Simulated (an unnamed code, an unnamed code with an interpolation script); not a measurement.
## GaS (P6_3/mmc): what limits a Wannier interpolation of GW

Aim: vary the Wannier model and the GW settings for GaS (P6_3/mmc) and see what the interpolated bands lose.

Method: maximally localised Wannier functions, LDA, plane waves, PAW; PAW set soft_1, in the unnamed code.

### Step 1. Starting point

Symmetry: P6_3/mmc, No. 194, hexagonal system. The conventional cell has a = 3.585 Å, b = 3.585 Å, c = 15.500 Å, α = 90.00°, β = 90.00°, γ = 120.00°. Nearest to Ga lie 3 S at 2.34 Å and 1 Ga at 2.48 Å. Nearest to S lie 3 Ga at 2.34 Å. Farther neighbours and most contacts between anions are not listed.

Structure file:

```cif
data_structure
_symmetry_space_group_name_H-M 'P 1'
_symmetry_Int_Tables_number 1
_cell_length_a 3.5850
_cell_length_b 3.5850
_cell_length_c 15.5000
_cell_angle_alpha 90.000
_cell_angle_beta 90.000
_cell_angle_gamma 120.000
_cell_volume 172.52
loop_
_atom_site_label
_atom_site_type_symbol
_atom_site_fract_x
_atom_site_fract_y
_atom_site_fract_z
_atom_site_occupancy
Ga1 Ga 0.33333 0.66667 0.17000 1
Ga2 Ga 0.66667 0.33333 0.67000 1
Ga3 Ga 0.33333 0.66667 0.33000 1
Ga4 Ga 0.66667 0.33333 0.83000 1
S5 S 0.33333 0.66667 0.60000 1
S6 S 0.66667 0.33333 0.10000 1
S7 S 0.33333 0.66667 0.90000 1
S8 S 0.66667 0.33333 0.40000 1
```

The cell and positions come from the Crystallography Open Database and are kept as given unless a step says otherwise.

### Step 2. Wannier model on 12×12×4

Localised functions give a small Hamiltonian that interpolates between mesh points at no cost.

The input, input.yaml:

```yaml
crystal:
  lattice:
    - [3.585, 0.0, 0.0]
    - [-1.7925, 3.1047010726, 0.0]
    - [0.0, 0.0, 15.5]
  atoms:
    - { symbol: Ga, position: [0.3333333333, 0.6666666667, 0.17] }
    - { symbol: Ga, position: [0.6666666667, 0.3333333333, 0.67] }
    - { symbol: Ga, position: [0.3333333333, 0.6666666667, 0.33] }
    - { symbol: Ga, position: [0.6666666667, 0.3333333333, 0.83] }
    - { symbol: S, position: [0.3333333333, 0.6666666667, 0.6] }
    - { symbol: S, position: [0.6666666667, 0.3333333333, 0.1] }
    - { symbol: S, position: [0.3333333333, 0.6666666667, 0.9] }
    - { symbol: S, position: [0.6666666667, 0.3333333333, 0.4] }
kpoints:
  mp_grid: { grid: [6, 6, 2] }
hamiltonian:
  xc: lda
  pseudopotentials: { kind: paw, paw: { folder: soft_1 }, xc_functional: pbe }
scf:
  occupations: { method: fixed }
  n_extra_bands: 91
output:
  wannier:
    kmesh: [12, 12, 4]
    projections:
      - { species: Ga, l: s, shell: 4 }
      - { species: Ga, l: p, shell: 4 }
      - { species: S, l: p, shell: 3 }
    minimise: true
    write_hr: true
    seedname: w
    conv_tol: 1.0e-06
    max_iter: 20000
    stability_check: false
    disentanglement:
      window: [-1.71, 16.25]
      frozen_window: [-1.71, 10.5]
      conv_tol: 1.0e-08
```

On the command line:

```console
> dft run input.yaml --threads 3 --pin off --max-ram 92160MiB --backend cuda --events-out ev --progress --plain --runs-dir out --devices 1 --max-vram 13GiB
```

Numbers of over 12 decimals in the logs are rounded to 6 here.

The program printed:

```text
scf.n_extra_bands = 91 over 38 filled bands (N_el = 76.0): the run solves 129 bands
GPUs: using 1 of 1 available (devices: 1).
Engine: dft, x86_64-unknown-linux-gnu
Pseudopotentials: kind: paw
Pseudopotential: Ga, paw, valence charge 13, recommended cutoff 420 eV (normal), soft_1/Ga.paw
Pseudopotential: S, paw, valence charge 6, recommended cutoff 420 eV (normal), soft_1/S.paw
Functional definition: SPW92
  exchange = slater_x
  correlation = pw_c
device memory: the entry about to start is reckoned to put 4.6 GiB on a device that reports 62.5 GiB free (of which the cap on the GPU budget leaves the run 13.0 GiB)
GPU FFT provider: cuFFT
GPU libraries: cuBLAS 13.8.2, cuFFT 12.4.0, cuSOLVER 12.3.4
Crystal: 8 atoms, lattice volume = 172.520 Å³
Basis set: ecut = 420 eV, 3333 PW (Γ)
Bands: 129, of which v1, the nominal top of the filled ones, is band 38 counted from 1 (37 counted from 0)
Symmetry: 24 space group operations
Space group: P63/mmc (ITA 194), of the structure as read, at distance tolerance 5.6e-5 Å
k-points: 14 of 72
Non-local potential: Ga, projectors of the file, l = 0: 2, l = 1: 2, l = 2: 3, l = 3: 1
Non-local potential: S, projectors of the file, l = 0: 2, l = 1: 2, l = 2: 1
PAW form: soft (Blöchl's): semilocal exchange-correlation on the pseudo side does not see the compensation charge
PAW frozen core: Ga, regenerated for the run's functional, and the local potential with it (the file was generated under x = pbe(κ = 0.804, μ = 0.219515), c = pbe(β = 0.066725))
PAW frozen core: S, regenerated for the run's functional, and the local potential with it (the file was generated under x = pbe(κ = 0.804, μ = 0.219515), c = pbe(β = 0.066725))
PAW one-centre angular grid: Ga, 590 points (default); XC on 64 Gauss nodes
PAW one-centre angular grid: S, 110 points (default); XC on 64 Gauss nodes
Initial density: superposition of atomic densities (chi_scale 0.1, normalization cell, long waves kept (reshape's long-wave potential 0.58 eV rms))
Initial wavefunctions: pseudopotential atomic-orbital guess
GPU buffer pool allocated for 62208 grid points (all kernels)
GPU transforms: local potential and band sums: pruned to the plane-wave sphere, on 24×24×108
Functional: x = slater, c = lda
SCF iter   1: F=—  HF=-18313.673971 eV  |F-HF|=—  |Δ(HF+E_count)|=         —  Δρ=4.93e-2  dr2=1.12e1  ethr=3.10e-3  ⟨swp⟩=4.7  Hψ=6318  notcnv=0  defer=1232
preconditioner: auto → Resta (q_TF=auto, 2.380 Å⁻¹)  ε∞=1.7  [insulator: Δε(μ)=1.164 eV  Ē_g=29.484 eV  n_scr=52 (ndim 8)  ℏωp=24.6 eV  f_vac=0.013  ε∞_Penn≈1.7]
SCF iter   2: F=—  HF=-18311.914710 eV  |F-HF|=—  |Δ(HF+E_count)|=    1.76e0  Δρ=2.58e-2  dr2=2.97e0  ethr=3.10e-3  ⟨swp⟩=3.0  Hψ=2643  notcnv=0  defer=1225
[...]
E_ewald      = -5045.772784
  E_core_change = 7.526716  (= ΣΔE_core)
  E_smearing   = -0.000000  (= −TS)
  E_closure    = -0.000000  (closes the sum)
  Σ components = -18311.178778   (vs F -18311.178778, Δ=0.00e0)
--- Band table (eV; the first three rows and the last of 14) ---
  k-point 0: bands = [... 34 lower, 4.5788, 4.6740, 4.6740, 6.0988, 7.5002, 8.2526, 8.7273, 8.9400, ... 87 higher]
  k-point 1: bands = [... 34 lower, 4.6432, 4.6432, 5.3171, 5.3171, 7.9858, 7.9858, 8.8146, 8.8146, ... 87 higher]
  k-point 2: bands = [... 34 lower, 4.1903, 4.3292, 4.9752, 5.8808, 8.6437, 8.9374, 9.0274, 9.3196, ... 87 higher]
  k-point 13: bands = [... 34 lower, 3.5139, 3.5139, 4.2361, 4.2361, 7.9782, 7.9782, 8.9914, 8.9914, ... 87 higher]
Wannier search: line search 1 of at most 20000: gauge-dependent spread (as the search counts it) 21.7216256 Å², largest recent change 1.5e0 Å² against conv_tol 1.0e-6 Å², 0 stops escaped
Wannier search: line search 100 of at most 20000: gauge-dependent spread (as the search counts it) 12.0986656 Å², largest recent change 6.0e-2 Å² against conv_tol 1.0e-6 Å², 0 stops escaped
Wannier search: line search 200 of at most 20000: gauge-dependent spread (as the search counts it) 11.2912607 Å², largest recent change 2.2e-4 Å² against conv_tol 1.0e-6 Å², 0 stops escaped
Wannier search: line search 300 of at most 20000: gauge-dependent spread (as the search counts it) 11.2831547 Å², largest recent change 5.5e-5 Å² against conv_tol 1.0e-6 Å², 0 stops escaped
Wannier search: line search 400 of at most 20000: gauge-dependent spread (as the search counts it) 11.2783211 Å², largest recent change 5.2e-5 Å² against conv_tol 1.0e-6 Å², 0 stops escaped
Wannier search: line search 500 of at most 20000: gauge-dependent spread (as the search counts it) 11.2736267 Å², largest recent change 4.7e-5 Å² against conv_tol 1.0e-6 Å², 0 stops escaped
Wannier search: line search 600 of at most 20000: gauge-dependent spread (as the search counts it) 11.2690778 Å², largest recent change 4.9e-5 Å² against conv_tol 1.0e-6 Å², 0 stops escaped
Wannier search: line search 700 of at most 20000: gauge-dependent spread (as the search counts it) 11.2647586 Å², largest recent change 4.6e-5 Å² against conv_tol 1.0e-6 Å², 0 stops escaped
[...]
Wannier search: line search 2600 of at most 20000: gauge-dependent spread (as the search counts it) 9.3973779 Å², largest recent change 2.3e-6 Å² against conv_tol 1.0e-6 Å², 0 stops escaped
Wannier search: line search 2700 of at most 20000: gauge-dependent spread (as the search counts it) 9.3971672 Å², largest recent change 2.1e-6 Å² against conv_tol 1.0e-6 Å², 0 stops escaped
Wannier search: line search 2800 of at most 20000: gauge-dependent spread (as the search counts it) 9.3969890 Å², largest recent change 1.9e-6 Å² against conv_tol 1.0e-6 Å², 0 stops escaped
Wannier search: line search 2900 of at most 20000: gauge-dependent spread (as the search counts it) 9.3968356 Å², largest recent change 1.9e-6 Å² against conv_tol 1.0e-6 Å², 0 stops escaped
WARN: <dir> 2752 periodic images of 2752 elements of H(R) lie 4.88e-4 to 1.95e-3 Å beyond their element's nearest image, near the 9.77e-4 Å window within which an element is shared among its images; whether they share it moves the interpolated H(k) by 1.8e-3 eV (Frobenius norm, root mean square over the Brillouin zone); at the model's own mesh points H(k) does not change
[key lines of the parts left out:]
SCF converged after 9 iterations
Free energy (F): -18311.178778 eV
Fermi energy:    6.098772 eV
```

Elapsed: 2.1 min, on 1 × NVIDIA H100 80GB HBM3 (shared by 6 runs) with 3 threads of AMD EPYC 7R13 (Zen 3), shared host; peak memory 2.3 GiB; 2.6 min of CPU time.

This step gave:

```yaml
gauge_invariant_spread: 77.25 Å²
diagonal_spread: 0.6119 Å²
off_diagonal_spread: 8.785 Å²
total_spread: 86.64 Å²
least_projectability: 0.1267
localisation_steps: 2966
disentanglement_steps: 247
r_m_s_interpolation_error: 0.001423 eV
r_m_s_error_near_the_gap: 0.001919 eV
```

Near the gap the model misses directly solved bands by 1.9 meV r.m.s. and by 18 meV at most in the window tested. This tests the starting bands, not the corrections carried with them.

### Step 3. Wannier model on 6×6×2

Edit input.yaml of step 2 so:

```diff
@@ -24,3 +24,3 @@
   wannier:
-    kmesh: [12, 12, 4]
+    kmesh: [6, 6, 2]
     projections:
```

The program printed:

```text
[...]
GPUs: using 1 of 1 available (devices: 1).
[...]
GPU FFT provider: cuFFT
GPU libraries: cuBLAS 13.8.2, cuFFT 12.4.0, cuSOLVER 12.3.4
Crystal: 8 atoms, lattice volume = 172.520 Å³
Basis set: ecut = 420 eV, 3333 PW (Γ)
Bands: 129, of which v1, the nominal top of the filled ones, is band 38 counted from 1 (37 counted from 0)
Symmetry: 24 space group operations
[...]
k-points: 14 of 72
[...]
GPU buffer pool allocated for 62208 grid points (all kernels)
[...]
SCF iter   1: F=—  HF=-18313.673971 eV  |F-HF|=—  |Δ(HF+E_count)|=         —  Δρ=4.93e-2  dr2=1.12e1  ethr=3.10e-3  ⟨swp⟩=4.7  Hψ=6318  notcnv=0  defer=1232
[...]
SCF iter   9: F=-18311.178778 eV  HF=-18311.178778 eV  |F-HF|=3.58e-9  |Δ(HF+E_count)|=   4.98e-8  Δρ=1.59e-6  dr2=3.90e-9  ethr=1.32e-10  ⟨swp⟩=14.7  Hψ=15853  notcnv=0
SCF 1 converged in 9 iterations: F = -18311.178778 eV  dr2 = 3.90e-9
[...]
NSCF: frozen V_eff on 14 k-points
[...]
SCF converged after 9 iterations
Free energy (F): -18311.178778 eV
[...]
Internal energy: -18311.178778 eV  (E = F + TS)
E sigma→0 (E₀):  -18311.178778 eV
Fermi energy:    6.098772 eV
[...]
--- Band table (eV; the first three rows and the last of 14) ---
  k-point 0: bands = [... 34 lower, 4.5788, 4.6740, 4.6740, 6.0988, 7.5002, 8.2526, 8.7273, 8.9400, ... 87 higher]
  k-point 1: bands = [... 34 lower, 4.6432, 4.6432, 5.3171, 5.3171, 7.9858, 7.9858, 8.8146, 8.8146, ... 87 higher]
  k-point 2: bands = [... 34 lower, 4.1903, 4.3292, 4.9752, 5.8808, 8.6437, 8.9374, 9.0274, 9.3196, ... 87 higher]
  k-point 13: bands = [... 34 lower, 3.5139, 3.5139, 4.2361, 4.2361, 7.9782, 7.9782, 8.9914, 8.9914, ... 87 higher]
[...]
```

The job ended after 31 s (1 × NVIDIA H100 80GB HBM3 (shared by 6 runs) with 3 threads; peak memory 1.1 GiB).

This step gave:

- gauge-invariant spread: 65.07 Å²
- diagonal spread: 0.5683 Å²
- off-diagonal spread: 9.459 Å²
- total spread: 75.10 Å²
- least projectability: 0.1639
- localisation steps: 2054
- disentanglement steps: 87
- r.m.s. interpolation error: 0.02117 eV
- r.m.s. error near the gap: 0.02206 eV

Near the gap the model misses directly solved bands by 22.1 meV r.m.s. and by 167 meV at most in the window tested. This tests the starting bands, not the corrections carried with them.

Frozen up to 4.40 eV; above it the model need not follow the bands. Electronic bands along the path, in eV, zero at the valence-band top; v1 is the highest filled band, c1 the lowest empty one:

| point | v4 | v3 | v2 | v1 | c1 | c2 | c3 | c4 |
| --- | --- | --- | --- | --- | --- | --- | --- | --- |
| Γ | -1.52 | -1.42 | -1.42 | 0.00 | 1.40 | 2.15 | 2.63 | 2.84 |
| halfway | -2.22 | -2.04 | -1.05 | -0.63 | 2.14 | 2.56 | 2.61 | 2.64 |
| M | -2.60 | -2.38 | -2.26 | -1.67 | 1.43 | 1.46 | 1.93 | 2.19 |
| halfway | -2.69 | -2.22 | -2.19 | -1.66 | 2.12 | 2.14 | 2.33 | 2.90 |
| K | -2.38 | -2.38 | -2.00 | -2.00 | 1.64 | 2.20 | 3.01 | 3.01 |
| halfway | -2.68 | -2.32 | -0.98 | -0.79 | 2.83 | 2.97 | 3.09 | 3.20 |
| Γ | -1.52 | -1.42 | -1.42 | 0.00 | 1.40 | 2.15 | 2.63 | 2.84 |
| halfway | -1.43 | -1.43 | -1.30 | -0.26 | 1.58 | 2.09 | 2.65 | 2.80 |
| A | -1.46 | -1.46 | -0.78 | -0.78 | 1.89 | 1.89 | 2.72 | 2.72 |
| halfway | -2.10 | -2.10 | -0.78 | -0.78 | 2.30 | 2.30 | 2.64 | 2.64 |
| L | -2.60 | -2.60 | -1.97 | -1.97 | 1.63 | 1.63 | 1.86 | 1.86 |
| halfway | -2.43 | -2.43 | -1.86 | -1.86 | 2.14 | 2.14 | 2.56 | 2.56 |
| H | -2.58 | -2.58 | -1.86 | -1.86 | 1.88 | 1.88 | 2.89 | 2.89 |
| halfway | -2.74 | -2.74 | -0.84 | -0.84 | 2.94 | 2.94 | 3.11 | 3.11 |
| A | -1.46 | -1.46 | -0.78 | -0.78 | 1.89 | 1.89 | 2.72 | 2.72 |
| jump to L | -2.60 | -2.60 | -1.97 | -1.97 | 1.63 | 1.63 | 1.86 | 1.86 |
| halfway | -2.61 | -2.44 | -2.18 | -1.76 | 1.46 | 1.60 | 1.84 | 2.09 |
| M | -2.60 | -2.38 | -2.26 | -1.67 | 1.43 | 1.46 | 1.93 | 2.19 |
| jump to H | -2.58 | -2.58 | -1.86 | -1.86 | 1.88 | 1.88 | 2.89 | 2.89 |
| halfway | -2.49 | -2.49 | -1.92 | -1.92 | 1.70 | 2.10 | 2.95 | 2.95 |
| K | -2.38 | -2.38 | -2.00 | -2.00 | 1.64 | 2.20 | 3.01 | 3.01 |

The same for Kohn-Sham, solved directly:

| point | v4 | v3 | v2 | v1 | c1 | c2 | c3 | c4 |
| --- | --- | --- | --- | --- | --- | --- | --- | --- |
| Γ | -1.52 | -1.42 | -1.42 | 0.00 | 1.40 | 2.15 | 2.63 | 2.84 |
| M | -2.60 | -2.38 | -2.26 | -1.67 | 1.43 | 1.46 | 1.93 | 2.19 |
| K | -2.38 | -2.38 | -2.00 | -2.00 | 1.64 | 2.20 | 3.01 | 3.01 |
| Γ | -1.52 | -1.42 | -1.42 | 0.00 | 1.40 | 2.15 | 2.63 | 2.84 |
| A | -1.46 | -1.46 | -0.78 | -0.78 | 1.89 | 1.89 | 2.72 | 2.72 |
| L | -2.60 | -2.60 | -1.97 | -1.97 | 1.63 | 1.63 | 1.86 | 1.86 |
| H | -2.58 | -2.58 | -1.86 | -1.86 | 1.88 | 1.88 | 2.89 | 2.89 |
| A | -1.46 | -1.46 | -0.78 | -0.78 | 1.89 | 1.89 | 2.72 | 2.72 |
| L | -2.60 | -2.60 | -1.97 | -1.97 | 1.63 | 1.63 | 1.86 | 1.86 |
| M | -2.60 | -2.38 | -2.26 | -1.67 | 1.43 | 1.46 | 1.93 | 2.19 |
| H | -2.58 | -2.58 | -1.86 | -1.86 | 1.88 | 1.88 | 2.89 | 2.89 |
| K | -2.38 | -2.38 | -2.00 | -2.00 | 1.64 | 2.20 | 3.01 | 3.01 |

### Step 4. A faulty Wannier input

Edit input.yaml of step 3 so:

```diff
@@ -35,5 +35,2 @@
     stability_check: false
-    disentanglement:
-      window: [-1.71, 16.25]
-      frozen_window: [-1.71, 10.5]
-      conv_tol: 1.0e-08
+    disentanglement: { window: [-1.71, 16.25] }
```

The program printed:

```text
[...]
GPUs: using 1 of 1 available (devices: 1).
[...]
GPU FFT provider: cuFFT
GPU libraries: cuBLAS 13.8.2, cuFFT 12.4.0, cuSOLVER 12.3.4
Crystal: 8 atoms, lattice volume = 172.520 Å³
Basis set: ecut = 420 eV, 3333 PW (Γ)
Bands: 129, of which v1, the nominal top of the filled ones, is band 38 counted from 1 (37 counted from 0)
Symmetry: 24 space group operations
[...]
k-points: 14 of 72
[...]
GPU buffer pool allocated for 62208 grid points (all kernels)
[...]
SCF iter   1: F=—  HF=-18313.673971 eV  |F-HF|=—  |Δ(HF+E_count)|=         —  Δρ=4.93e-2  dr2=1.12e1  ethr=3.10e-3  ⟨swp⟩=4.7  Hψ=6318  notcnv=0  defer=1232
[...]
SCF iter   9: F=-18311.178778 eV  HF=-18311.178778 eV  |F-HF|=3.58e-9  |Δ(HF+E_count)|=   4.98e-8  Δρ=1.59e-6  dr2=3.90e-9  ethr=1.32e-10  ⟨swp⟩=14.7  Hψ=15853  notcnv=0
SCF 1 converged in 9 iterations: F = -18311.178778 eV  dr2 = 3.90e-9
[...]
SCF converged after 9 iterations
Free energy (F): -18311.178778 eV
[...]
Internal energy: -18311.178778 eV  (E = F + TS)
E sigma→0 (E₀):  -18311.178778 eV
Fermi energy:    6.098772 eV
[...]
--- Band table (eV; the first three rows and the last of 14) ---
  k-point 0: bands = [... 34 lower, 4.5788, 4.6740, 4.6740, 6.0988, 7.5002, 8.2526, 8.7273, 8.9400, ... 87 higher]
  k-point 1: bands = [... 34 lower, 4.6432, 4.6432, 5.3171, 5.3171, 7.9858, 7.9858, 8.8146, 8.8146, ... 87 higher]
  k-point 2: bands = [... 34 lower, 4.1903, 4.3292, 4.9752, 5.8808, 8.6437, 8.9374, 9.0274, 9.3196, ... 87 higher]
  k-point 13: bands = [... 34 lower, 3.5139, 3.5139, 4.2361, 4.2361, 7.9782, 7.9782, 8.9914, 8.9914, ... 87 higher]
[...]
```

Run time: 19 s. Hardware: 1 × NVIDIA H100 80GB HBM3 (shared by 6 runs) with 3 threads; peak memory 1.1 GiB; 21 s of CPU time.

This step gave:

* gauge-invariant spread: 61.46 Å²
* diagonal spread: 0.5691 Å²
* off-diagonal spread: 8.582 Å²
* total spread: 70.62 Å²
* least projectability: 0.1592
* localisation steps: 1567
* disentanglement steps: 210
* r.m.s. interpolation error: 0.08376 eV
* r.m.s. error near the gap: 0.1127 eV

No frozen window. The electronic bands at the labelled points (eV, zero at the valence-band top; v1 is the highest filled band, c1 the lowest empty one):

| point | v4 | v3 | v2 | v1 | c1 | c2 | c3 | c4 |
| --- | --- | --- | --- | --- | --- | --- | --- | --- |
| Γ | -1.42 | -1.42 | -1.37 | 0.06 | 1.47 | 2.15 | 2.65 | 2.85 |
| halfway | -2.22 | -2.03 | -0.87 | -0.50 | 2.17 | 2.60 | 2.65 | 2.67 |
| M | -2.60 | -2.38 | -2.02 | -1.38 | 1.47 | 1.47 | 2.01 | 2.19 |
| halfway | -2.69 | -2.22 | -1.96 | -1.39 | 2.16 | 2.19 | 2.30 | 2.95 |
| K | -2.38 | -2.38 | -1.76 | -1.76 | 1.64 | 2.24 | 3.01 | 3.01 |
| halfway | -2.67 | -2.31 | -0.88 | -0.64 | 2.84 | 2.97 | 3.14 | 3.21 |
| Γ | -1.42 | -1.42 | -1.37 | 0.06 | 1.47 | 2.15 | 2.65 | 2.85 |
| halfway | -1.43 | -1.43 | -1.15 | -0.17 | 1.64 | 2.10 | 2.67 | 2.81 |
| A | -1.46 | -1.46 | -0.66 | -0.66 | 1.91 | 1.91 | 2.73 | 2.73 |
| halfway | -2.10 | -2.10 | -0.62 | -0.62 | 2.34 | 2.34 | 2.69 | 2.69 |
| L | -2.59 | -2.59 | -1.71 | -1.71 | 1.65 | 1.65 | 1.91 | 1.91 |
| halfway | -2.42 | -2.42 | -1.62 | -1.62 | 2.17 | 2.17 | 2.63 | 2.63 |
| H | -2.55 | -2.55 | -1.64 | -1.64 | 1.89 | 1.89 | 2.91 | 2.91 |
| halfway | -2.73 | -2.73 | -0.70 | -0.70 | 2.96 | 2.96 | 3.13 | 3.13 |
| A | -1.46 | -1.46 | -0.66 | -0.66 | 1.91 | 1.91 | 2.73 | 2.73 |
| jump to L | -2.59 | -2.59 | -1.71 | -1.71 | 1.65 | 1.65 | 1.91 | 1.91 |
| halfway | -2.61 | -2.44 | -1.94 | -1.48 | 1.47 | 1.65 | 1.89 | 2.12 |
| M | -2.60 | -2.38 | -2.02 | -1.38 | 1.47 | 1.47 | 2.01 | 2.19 |
| jump to H | -2.55 | -2.55 | -1.64 | -1.64 | 1.89 | 1.89 | 2.91 | 2.91 |
| halfway | -2.46 | -2.46 | -1.69 | -1.69 | 1.71 | 2.13 | 2.96 | 2.96 |
| K | -2.38 | -2.38 | -1.76 | -1.76 | 1.64 | 2.24 | 3.01 | 3.01 |

The same for Kohn-Sham, solved directly:

(Unchanged from step 3.)

The fault put into this input: nothing frozen.

### Step 5. G0W0: 6×6×2 mesh, 719 empty bands, screening to 150 eV, PAW set soft_1 files

G0W0 replaces the xc potential by the self-energy, built once from these orbitals. Only a window of levels is corrected, while the sums run over the empty bands that the input names.

This step: G0W0 on LDA, plane waves, PAW; PAW set soft_1.

input.yaml, the sections that differ from step 4:

```yaml
scf:
  occupations: { method: fixed }
gw:
  n_empty_bands: 719
  ecut_chi: 150.0
  qp_bands: [v14, c8]
  screening: { model: contour_deformation }
# crystal, kpoints, hamiltonian: as in step 4
# output: removed
```

The program printed:

```text
GPUs: using 1 of 1 available (devices: 1).
[...]
GPU FFT provider: cuFFT
GPU libraries: cuBLAS 13.8.2, cuFFT 12.4.0, cuSOLVER 12.3.4
Crystal: 8 atoms, lattice volume = 172.520 Å³
Basis set: ecut = 420 eV, 3333 PW (Γ)
Bands: 46, of which v1, the nominal top of the filled ones, is band 38 counted from 1 (37 counted from 0)
Symmetry: 24 space group operations
[...]
k-points: 14 of 72
[...]
0    32      4.5593   -19.1510     1.8798   -16.6546  0.7528     3.9370     3.9427  root
[...]
13    43     10.3930    -8.1691    -4.5284   -13.1901  0.7613    10.8894    10.8857  root
    13    44     10.3930    -8.1691    -4.5284   -13.1901  0.7613    10.8894    10.8857  root
    13    45     10.9362    -6.1558    -4.7255   -11.3417  0.7563    11.3984    11.3967  root
    13    46     10.9362    -6.1558    -4.7255   -11.3417  0.7563    11.3984    11.3967  root
[key lines of the parts left out:]
SCF converged after 9 iterations
Free energy (F): -18311.178778 eV
Fermi energy:    6.098778 eV
```

Run time: 4.3 min. Hardware: 1 × NVIDIA H100 80GB HBM3 (shared by 6 runs) with 3 threads; peak memory 2.4 GiB.

The G0W0 gap on the mesh is 2.385 eV.

(Part 1 of 2 ends here.)

[Paths, hosts, dates, memory and timing lines, banners, echoed tables and standing remarks are left out of the program output.]

[Logs are printed without paths, hosts, clocks, repeated set-up lines and the standing remarks that a program may print on its own settings, such as how far it seeks lower states.]

[Runs of the session that timed out or met a known fault of the program may be left out.]

[Hosts, paths, dates, database ids (printed as entryN), source tags and the programs' standing remarks are cut or masked in the printed files.]
